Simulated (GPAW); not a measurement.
The O K edge of atom 2 in PbO2 (Fm-3m), with 4 Pb at 2.34 Å (tetrahedral, site symmetry -43m), was computed in 2 ways: excited-electron core hole (neutral cell) and no core hole. Program and functional: GPAW, LDA, without spin-orbit coupling, Gaussian full width 0.9 eV up to 4 eV, rising linearly to 3.5 eV at 25 eV; cells of 3 and 18 atoms (the run without a hole in the smaller).

Each run is counted from its own lowest empty level or Fermi level and scaled to a mean of 1 over its first 20 eV.

| E (eV) | run 1 | run 2 |
| --- | --- | --- |
| -2.00 | 0.00 | 0.00 |
| -1.25 | 0.00 | 0.00 |
| -0.50 | 0.07 | 0.06 |
| 0.25 | 0.85 | 0.24 |
| 1.00 | 2.23 | 1.23 |
| 1.75 | 0.61 | 3.85 |
| 2.50 | 0.01 | 1.78 |
| 3.25 | 0.00 | 0.04 |
| 4.00 | 0.03 | 0.00 |
| 4.75 | 0.42 | 0.02 |
| 5.50 | 1.37 | 0.29 |
| 6.25 | 1.72 | 0.88 |
| 7.00 | 1.93 | 1.24 |
| 7.75 | 2.59 | 1.37 |
| 8.50 | 1.92 | 2.23 |
| 9.25 | 1.02 | 2.48 |
| 10.00 | 0.48 | 1.68 |
| 10.75 | 0.24 | 0.81 |
| 11.50 | 0.22 | 0.35 |
| 12.25 | 0.28 | 0.24 |
| 13.00 | 0.47 | 0.25 |
| 13.75 | 0.77 | 0.35 |
| 14.50 | 0.94 | 0.55 |
| 15.25 | 1.01 | 0.67 |
| 16.00 | 1.22 | 0.72 |
| 16.75 | 1.48 | 0.86 |
| 17.50 | 1.51 | 1.10 |
| 18.25 | 1.34 | 1.24 |
| 19.00 | 1.17 | 1.22 |
| 19.75 | 1.09 | 1.13 |
| 20.50 | 1.02 | 1.06 |
| 21.25 | 0.87 | 1.01 |
| 22.00 | 0.68 | 0.89 |
| 22.75 | 0.55 | 0.71 |
| 23.50 | 0.51 | 0.56 |
| 24.25 | 0.52 | 0.48 |
| 25.00 | 0.55 | 0.45 |
| 25.75 | 0.57 | 0.46 |
| 26.50 | 0.59 | 0.45 |
| 27.25 | 0.67 | 0.46 |
| 28.00 | 0.80 | 0.49 |
| 28.75 | 0.96 | 0.57 |
| 29.50 | 1.07 | 0.69 |
| 30.25 | 1.09 | 0.81 |
| 31.00 | 1.01 | 0.87 |
| 31.75 | 0.88 | 0.84 |

Q: Which run is which?

Run 1: excited-electron core hole (neutral cell) (area from −2 to 6 eV 4.4, main maxima 1.0 eV (2.23), 6.1 eV (1.73), 7.8 eV (2.59) and 17.2 eV (1.54)). Run 2: no core hole (area from −2 to 6 eV 5.8, main maxima 1.9 eV (4.10), 9.0 eV (2.55) and 18.5 eV (1.25)). With each curve scaled to its own mean, the area from −2 to 6 eV with the hole is 4.4 against 5.8, and the centre of weight from −1 to 20 eV moves by +1.0 eV (first and strongest maxima below 20 eV: 1.9 eV (4.10), 9.0 eV (2.55) and 18.5 eV (1.25) without the hole, 1.0 eV (2.23), 6.1 eV (1.73) and 7.8 eV (2.59) with it): the near-edge weight falls against the higher-lying part.

Wall times of the underlying runs (GPAW, LDA, PbO2, cutoff 500 eV), all on 4 MPI ranks of Arm Neoverse V2, shared host:

| run | atoms | k-mesh | spectrum's k-mesh | empty bands | core hole | wall time |
| --- | --- | --- | --- | --- | --- | --- |
| SCF | 3 | 8×8×8 | – | – | – | 3.9 s |
| core-level spectrum | 3 | 11×11×11 | 7×7×7 | 27 | – | 15 s |
| core-level spectrum | 18 | 3×3×3 | 4×4×4 | 143 | XCH | 5.1 min |

[Hosts, paths, dates, database ids (printed as entryN), source tags and the programs' standing remarks are cut or masked in the printed files.]

[Lists of maxima count a maximum above −3 eV only where it reaches 4 % of the highest in the window and stands out from its surroundings by 2 % of it (1.5 % where it reaches 55 %); shoulders and weaker maxima are passed over, and of the rest the first, up to two pre-edge ones and the few strongest are named.]
